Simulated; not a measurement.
# Hf_Ca in CaO (Fm-3m): charge-transition levels and formation energies

Charge states of Hf_Ca in CaO (Fm-3m), set against the band edges. Model: a cell of 54 host atoms with 1 Ca taken out and 1 Hf put in.

Calculated with an electronic-structure code; place-levels on r2SCAN runs: charge-transition levels and formation energies with image-charge correction and potential alignment at the atomic sites; PAW set soft_1.

## Step 1: The starting structure

The cell holds 54 atoms: 26 Ca, 27 O and 1 Hf. Cell: a = 10.173 Å, b = 10.173 Å, c = 10.173 Å, α = 60.0°, β = 60.0°, γ = 60.0°. It derives from CaO (space group Fm-3m). Nearest the centre at fractional (0.667, 0.667, 0.333): Hf51 at 0.00 Å, O32 at 2.40 Å, O28 at 2.40 Å, O44 at 2.40 Å, O34 at 2.40 Å, O46 at 2.40 Å, O50 at 2.40 Å, Ca45 at 3.39 Å.

As a file:

```xyz
54
Lattice="0.0000 7.1931 7.1931 7.1931 0.0000 7.1931 7.1931 7.1931 0.0000" Properties=species:S:1:pos:R:3 pbc="T T T"
Ca    0.0000    0.0000    0.0000
O     2.3977    2.3977    2.3977
Ca    2.3977    2.3977    0.0000
O     4.7954    4.7954    2.3977
Ca    4.7954    4.7954    0.0000
O     7.1931    7.1931    2.3977
Ca    2.3977    0.0000    2.3977
O     4.7954    2.3977    4.7954
Ca    4.7954    2.3977    2.3977
O     7.1931    4.7954    4.7954
Ca    7.1931    4.7954    2.3977
O     9.5908    7.1931    4.7954
Ca    4.7954    0.0000    4.7954
O     7.1931    2.3977    7.1931
Ca    7.1931    2.3977    4.7954
O     9.5908    4.7954    7.1931
Ca    9.5908    4.7954    4.7954
O    11.9885    7.1931    7.1931
Ca    0.0000    2.3977    2.3977
O     2.3977    4.7954    4.7954
Ca    2.3977    4.7954    2.3977
O     4.7954    7.1931    4.7954
Ca    4.7954    7.1931    2.3977
O     7.1931    9.5908    4.7954
Ca    2.3977    2.3977    4.7954
O     4.7954    4.7954    7.1931
Ca    4.7954    4.7954    4.7954
O     7.1931    7.1931    7.1931
Ca    7.1931    7.1931    4.7954
O     9.5908    9.5908    7.1931
Ca    4.7954    2.3977    7.1931
O     7.1931    4.7954    9.5908
Ca    7.1931    4.7954    7.1931
O     9.5908    7.1931    9.5908
Ca    9.5908    7.1931    7.1931
O    11.9885    9.5908    9.5908
Ca    0.0000    4.7954    4.7954
O     2.3977    7.1931    7.1931
Ca    2.3977    7.1931    4.7954
O     4.7954    9.5908    7.1931
Ca    4.7954    9.5908    4.7954
O     7.1931   11.9885    7.1931
Ca    2.3977    4.7954    7.1931
O     4.7954    7.1931    9.5908
Ca    4.7954    7.1931    7.1931
O     7.1931    9.5908    9.5908
Ca    7.1931    9.5908    7.1931
O     9.5908   11.9885    9.5908
Ca    4.7954    4.7954    9.5908
O     7.1931    7.1931   11.9885
Hf    7.1931    7.1931    9.5908
O     9.5908    9.5908   11.9885
Ca    9.5908    9.5908    9.5908
O    11.9885   11.9885   11.9885
```

Known beforehand: the electronic dielectric constant, 3.85, and the static one, 16.67, computed on the host (DFPT, PBEsol, on the r2SCAN cell), and a cell off the functional's own equilibrium shifts the ionic part.

The cell's shortest repeat is 10.2 Å.

## Step 2: The runs of each charge state

A transition level is the Fermi level at which two charge states cost the same, so each charge needs its own total energy, at its own relaxed structure.

Random displacements of about 0.05 Å break the site symmetry at the start, so that the relaxation can reach a distorted minimum if there is one. Forces are taken at one point at (¼, ¼, ¼). The cell holds 1 electron more than the neutral one, with a uniform background that keeps it neutral on the whole. The electron count is odd, so at least one spin is unpaired; this run locks the moment at 1 μB.

The sampling was tested on the host first: at the k-points planned (1x1x1 shifted 0.25 0.25 0.25) its energy lies 0.005 eV an atom from the dense-mesh value, under the bound of 0.02 eV set for this test; that bounds the host's error, not the defect's.

One state's input; the others differ in charge, spin, start and seed, and in occupations where the table says so.

File qm1_M1.relax/input.yaml:

```yaml
crystal:
  lattice:
    - [0.0, 2.39769239, 2.39769239]
    - [2.39769239, 0.0, 2.39769239]
    - [2.39769239, 2.39769239, 0.0]
  atoms:
    - { symbol: Ca, position: [0.0, 0.0, 0.0] }
    - { symbol: O, position: [0.5, 0.5, 0.5] }
  supercell: [3, 3, 3]
  defects: [{ substitution: { at: 50, symbol: Hf } }]
total_charge: -1
basis:
  ecutwfc: 500
  xc_grid: 2
hamiltonian:
  xc: r2scan
  pseudopotentials: { kind: paw, paw: { folder: soft_1 } }
kpoints:
  mp_grid: { grid: [1, 1, 1], shift: [0.25, 0.25, 0.25] }
magnetization:
  spin_polarized: true
  initial_magnetization: 1
  spin_locking: { lock_magnetization: hard }
scf:
  occupations: { method: fixed }
  max_iter: 60
output:
  forces: true
  charged_corrections: { epsilon: 3.85, static_epsilon: 16.67 }
relax:
  f_tol: 0.02
  max_steps: 80
  random_displacement: { amplitude: 0.05, seed: 2865 }
checkpoint:
  write: "../qm1_M1.relax.run"
  compress: false
  write_wavefunctions: true
  write_every: 100000
```

Run with:

```sh
dft run input.yaml --threads 4 --pin off --max-ram 15073MiB --backend cpu --events-out ev --progress --plain --runs-dir out
```

The relaxed structure is kept and the sampling changed to a 2×2×2 shifted mesh.

The run of this state that the levels use, under r2SCAN:

File qm1_M1.point/input.yaml:

```yaml
crystal:
  checkpoint: "../qm1_M1.relax.run"
  host: checkpoint
total_charge: -1
basis:
  ecutwfc: 500
  xc_grid: 2
hamiltonian:
  xc: r2scan
  pseudopotentials: { kind: paw, paw: { folder: soft_1 } }
kpoints:
  mp_grid: { grid: [2, 2, 2], shift: [0.5, 0.5, 0.5] }
magnetization:
  spin_polarized: true
  initial_magnetization: 1
  spin_locking: { lock_magnetization: hard }
scf:
  occupations: { method: fermi_dirac, width: 0.01 }
  max_iter: 60
output:
  forces: true
  eigenvalues: true
  charged_corrections:
    epsilon: 3.85
    static_epsilon: 16.67
    defect_position: [0.666667, 0.666667, 0.333333]
  eigenstates: { localisation: true }
  populations: true
  efg: {}
  band_densities: [{ bands: [v1, v1] }, { bands: [c1, c1] }]
  write_density: true
  write_potential: true
  volumetric_format: npy
  elf: true
checkpoint:
  read: "../qm1_M1.relax.run"
  write: "../qm1_M1.point.run"
  compress: false
  write_wavefunctions: false
  write_every: 100000
```

Relaxations under r2SCAN at one point at (¼, ¼, ¼); times on 4 threads of Arm Neoverse V2, shared host:

| charge | moment (μB) | occupations | outcome | steps | largest displacement against the far atoms (Å) | time |
| --- | --- | --- | --- | --- | --- | --- |
| −1 | 1 | fixed | converged | 6 | 0.15 | 6.4 min |
| 0 | 0 | fixed | converged | 9 | 0.24 | 2.3 min |
| +1 | 1 | fixed | converged | 6 | 0.25 | 4.1 min |
| +2 | 0 | fixed | converged | 5 | 0.25 | 79 s |
| 0 | 2 | fixed | converged | 11 | 0.21 | 8.4 min |

Single points under r2SCAN at a 2×2×2 shifted mesh; times on 4 threads of Arm Neoverse V2, shared host:

| charge | moment (μB) | occupations | outcome | time |
| --- | --- | --- | --- | --- |
| −1 | 1 | fermi-dirac | converged | 8.2 min |
| 0 | 0 | fermi-dirac | converged | 96 s |
| +1 | 1 | fermi-dirac | converged | 3.7 min |
| +2 | 0 | fermi-dirac | converged | 80 s |
| 0 | 2 | fermi-dirac | converged | 4.9 min |

Distances (Å) from Hf51 to the nearest atoms after relaxation with r2SCAN:

| charge | moment (μB) | 1. | 2. | 3. | 4. | 5. | 6. |
| --- | --- | --- | --- | --- | --- | --- | --- |
| −1 | 1 | O 2.24 | O 2.24 | O 2.24 | O 2.24 | O 2.24 | O 2.24 |
| 0 | 0 | O 2.16 | O 2.16 | O 2.19 | O 2.19 | O 2.19 | O 2.19 |
| 0 | 2 | O 2.19 | O 2.19 | O 2.20 | O 2.20 | O 2.20 | O 2.20 |
| +1 | 1 | O 2.15 | O 2.15 | O 2.17 | O 2.17 | O 2.17 | O 2.18 |
| +2 | 0 | O 2.14 | O 2.14 | O 2.14 | O 2.14 | O 2.14 | O 2.14 |

## Step 3: Levels against the band edges, r2SCAN

A charged cell interacts with its images and the background, and its potential has another zero than the host's. place-levels removes the first by a point-charge model, screened by the static dielectric constant since the ions have relaxed around the charge, and the second by comparing potentials at atoms far from the defect.

The host is a run of the defect-free crystal in the same cutoffs, grids and k-points, so that basis and sampling errors cancel in part in the differences. The host is run in a cell of 2 atoms on a matching mesh. Its band edges are searched through the zone by a band path, so the gap is smaller than, or equal to, that on the mesh. Chemical potentials are energies per atom of Ca (fcc) and Hf (hcp), run with the same functional and cutoff.

File levels.point.yaml:

```yaml
host:
  run: host.point.run
states: [qm1_M1.point.run, q0.point.run, qp1_M1.point.run, qp2.point.run, q0_M2.point.run]
geometry_from:
  qm1_M1.point.run: qm1_M1.relax.run
  q0.point.run: q0.relax.run
  qp1_M1.point.run: qp1_M1.relax.run
  qp2.point.run: qp2.relax.run
  q0_M2.point.run: q0_M2.relax.run
chemical_potentials:
  Ca:
    energy: -1821.671293
    dataset: <sha256 of the dataset>
  Hf:
    energy: -15733.791958
    dataset: "<sha256 of the dataset>"
epsilon: 3.85
static_epsilon: 16.67
vertical:
  - { from: qm1_M1.point.run, to: qm1_M1.point_neutral.run }
  - { from: qp1_M1.point.run, to: qp1_M1.point_neutral.run }
  - { from: qp2.point.run, to: qp2.point_neutral.run }
```

Run with:

```sh
dft place-levels levels.point.yaml -- --threads 4 --pin off --max-ram 15073MiB
```

Numbers of over 12 decimals in the logs are rounded to 6 here.

Log:

```text
[... repeated set-up lines and file paths are left out, and long positions are rounded to six places ...]
(+2/+1) 4.013 eV above the valence edge, 0.185 eV under the conduction edge
(+1/0) 4.212 eV above the valence edge, in the conduction band
(0/-1) 4.262 eV above the valence edge (+4.681 eV without the band-filling correction), in the conduction band
formation energy of charge +2: -5.761 eV with the Fermi level at the valence edge
formation energy of charge +1: -1.748 eV with the Fermi level at the valence edge
formation energy of charge 0: +2.464 eV with the Fermi level at the valence edge
formation energy of charge -1: +6.726 eV with the Fermi level at the valence edge
vertical -1 to 0: no energy, since no alignment is typed
  the change from vertical[0].from (qm1_M1.point.run) to vertical[0].to (qm1_M1.point_neutral.run): by its spins about the atoms it stands at 0.667 0.666 0.334, with an rms radius of about 2.9 Å (1.7 1.7 1.7 Å across the planes of the cell's vectors); [...]
vertical +1 to 0: no energy, since no alignment is typed
  the change from vertical[1].from (qp1_M1.point.run) to vertical[1].to (qp1_M1.point_neutral.run): by its potential at epsilon 3.85 it stands at 0.666 0.667 0.333, with an rms radius of about 5.9 Å (3.4 3.4 3.4 Å across the planes of the cell's vectors); [...]
vertical +2 to 0: no energy, since no alignment is typed
  the change from vertical[2].from (qp2.point.run) to vertical[2].to (qp2.point_neutral.run): by its potential at epsilon 3.85 it stands at 0.667 0.666 0.333, with an rms radius of about 6.3 Å (3.7 3.7 3.7 Å across the planes of the cell's vectors); [...]
  edges by r2scan, gap 4.197 eV; the host is sampled to repeats of 20.35 Å
  the defect's cells are sampled to repeats of 20.35 Å, like sampling
  charge +2: -78573.2862 eV with its correction of +1.086 eV, at epsilon 16.67, aligned at sites: +0.2675 eV, mean over 21 atomic sites at or beyond 5.09 Å from the defect at [0.6667, 0.6667, 0.3333], with +0.000000 for the charge's moments and without [...]
  charge +1: -78561.8368 eV with its correction of +0.446 eV, at epsilon 16.67, aligned at sites: +0.3086 eV, mean over 21 atomic sites at or beyond 5.09 Å from the defect at [0.6667, 0.6667, 0.3333], with +0.000000 for the charge's moments and without [...]
  states[2] (qp1_M1.point.run): levels filled in part (TS 0.001 eV): its energy is of no whole electron's
  charge 0: +0.000 eV for its dipole among its images, +0.000 omitted
  states[1] (q0.point.run): levels filled in part (TS 0.002 eV): its energy is of no whole electron's
  charge -1: -78538.0694 eV with its correction of -0.213 eV, at epsilon 16.67, aligned at sites: +0.3507 eV, mean over 21 atomic sites at or beyond 5.09 Å from the defect at [0.6667, 0.6667, 0.3333], with +0.000000 for the charge's moments and without [...]
  states[0] (qm1_M1.point.run): levels filled in part (TS 0.003 eV): its energy is of no whole electron's
  charge 0: states[4] (q0_M2.point.run) stands 0.261 eV higher, with a moment of 2.00 μB against 0.00
  states[4] (q0_M2.point.run): levels filled in part (TS 0.002 eV): its energy is of no whole electron's
  of states[3] (qp2.point.run): it parts from the run at its places by a charge that spreads by about 3.7 Å along one vector (1.4 Å or more is wide), by its potential at epsilon 3.85, taken for that of held ions (one typed too small widens it), where the cell [...]
  of states[2] (qp1_M1.point.run): how wide its charge is, is not read beside other atoms or cores, and a band state would take no correction. [...]
  of states[1] (q0.point.run): its alignment with the host at atomic sites is doubtful: the cell is too small to show whether the defect's potential has decayed: take a larger one
  of states[0] (qm1_M1.point.run): it parts from the run at its places by a charge that spreads by about 1.7 Å along one vector (1.4 Å or more is wide), by the spins about the atoms, where the cell does not tell a trapped carrier from a band state. [...]
  of states[4] (q0_M2.point.run): its alignment with the host at atomic sites is doubtful: the cell is too small to show whether the defect's potential has decayed: take a larger one; [...]
  vertical[0].from (qm1_M1.point.run): levels filled in part (TS 0.003 eV): its energy is of no whole electron's
  of vertical[0].from (qm1_M1.point.run): its moments are held at its close (magnetization.spin_locking), by a field of 0.068 eV a Bohr magneton, and its energy and levels are of the state that this holds: a run that lets them go can end lower; [...]
  vertical[0].to (qm1_M1.point_neutral.run): levels filled in part (TS 0.009 eV): its energy is of no whole electron's
  vertical[1].from (qp1_M1.point.run): levels filled in part (TS 0.001 eV): its energy is of no whole electron's
  of vertical[1].from (qp1_M1.point.run): its moments are held at its close (magnetization.spin_locking), by a field of 0.065 eV a Bohr magneton, and its energy and levels are of the state that this holds: a run that lets them go can end lower; [...]
  vertical[1].to (qp1_M1.point_neutral.run): levels filled in part (TS 0.005 eV): its energy is of no whole electron's
  of vertical[2].from (qp2.point.run): it parts from the run at its places by a charge that spreads by about 3.7 Å along one vector (1.4 Å or more is wide), by its potential at epsilon 3.85, taken for that of held ions (one typed too small widens it), where [...]
  vertical[2].to (qp2.point_neutral.run): levels filled in part (TS 0.007 eV): its energy is of no whole electron's
```

It took 0.42 s on 4 threads of Arm Neoverse V2, shared host.

[end of part 1 of 2]

[Logs are printed without paths, hosts, clocks, repeated set-up lines and the standing remarks that a program may print on its own settings, such as how far it seeks lower states.]

[Hosts, paths, dates, database ids (printed as entryN), source tags and the programs' standing remarks are cut or masked in the printed files.]

[Where a table of states has a column of steps, it counts the stored structures, which are thinned; the runs took as many ionic steps or more.]

[A defect's name tells the site on which it was built; relaxed atoms can leave that site.]

[For some hosts the program warned that the k-mesh of the response run may be too coarse for force constants and the static dielectric constant; such warnings are not shown here.]
